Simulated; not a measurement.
A series of runs on SiO2 (Cristobalite).

The database entry behind the starting cell lists a temperature of 340 K, so it need not match the best structure at ambient conditions.

```xyz
12
Lattice="4.9820 0.0000 0.0000 0.0000 4.9820 0.0000 0.0000 0.0000 6.9630" Properties=species:S:1:pos:R:3 pbc="T T T"
Si    1.4895    1.4895    0.0000
Si    1.0015    3.9805    1.7408
Si    3.4925    3.4925    3.4815
Si    3.9805    1.0015    5.2222
O     1.1951    0.5155    1.2403
O     1.9755    3.6861    2.9811
O     3.7869    4.4665    4.7218
O     3.0065    1.2959    6.4626
O     3.6861    1.9755    3.9819
O     4.4665    3.7869    2.2412
O     1.2959    3.0065    0.5004
O     0.5155    1.1951    5.7227
```

The cell and positions come from the Crystallography Open Database and are kept as given unless a step says otherwise.

Gaps on one mesh (2×2×2 mesh, 720 empty bands, screening to 150 eV, PAW set soft_1 files) as the start is changed. Program: an electronic-structure code.

```
                         run  exact-exchange fraction  start gap (eV)  G0W0 gap (eV)
                         PBE                        0           5.764          8.764
 PBE with 5 % exact exchange                     0.05           6.269          8.975
PBE with 20 % exact exchange                      0.2           7.797          9.545
PBE with 30 % exact exchange                      0.3           8.828          9.881
PBE with 90 % exact exchange                      0.9          15.163         11.392
```

Fit the last column against the exact-exchange fraction by a straight line and predict the withheld run, PBE with 50 % exact exchange (exact-exchange fraction = 0.5). How good is the prediction?

Least squares: the means are x = 0.29 and y = 9.712 eV; Σ(x − x̄)(y − ȳ) = 1.493 and Σ(x − x̄)² = 0.522, so the slope is 2.861.

G0W0: 8.882 +2.8609 x eV, with an r.m.s. residual of 0.099 eV. It predicts 10.312 eV; the run gave 10.468 eV, a miss of +0.156 eV, 6 % of the range of the series. The prediction is good.

With all rows in place the slope between neighbours lies between +2.311 and +4.224, so the series is no line and its intercept is not to be trusted.

The start's gap rises by 10.46 eV per unit and the G0W0 gap by 2.86 eV, 27 % of it: G0W0 removes part of the dependence on its start, not all.

Limits: not at the basis limit; coarse k mesh.

Wall times in the study that this comes from, which may hold more runs than are used here (G0W0, SiO2, 12 atoms, k-mesh 2×2×2, cutoff 420 eV, 720 empty bands, screening cutoff 150 eV, contour deformation), all on 1 × NVIDIA H100 80GB HBM3 (shared by up to 6 runs) with 2 threads of AMD EPYC 7R13 (Zen 3), shared host:

| level | runs | wall time |
| --- | --- | --- |
| PBE | 1 | 14 s |
| PBE-type hybrid | 5 | 42 to 66 s each |

[Paths, hosts, dates, memory and timing lines, banners, echoed tables and standing remarks are left out of the program output.]

[Logs are printed without paths, hosts, clocks, repeated set-up lines and the standing remarks that a program may print on its own settings, such as how far it seeks lower states.]

[Runs of the session that timed out or met a known fault of the program may be left out.]

[Cells called generated may have been cut or substituted from an entry of the Crystallography Open Database or the Materials Project.]

[Hosts, paths, dates, database ids (printed as entryN), source tags and the programs' standing remarks are cut or masked in the printed files.]
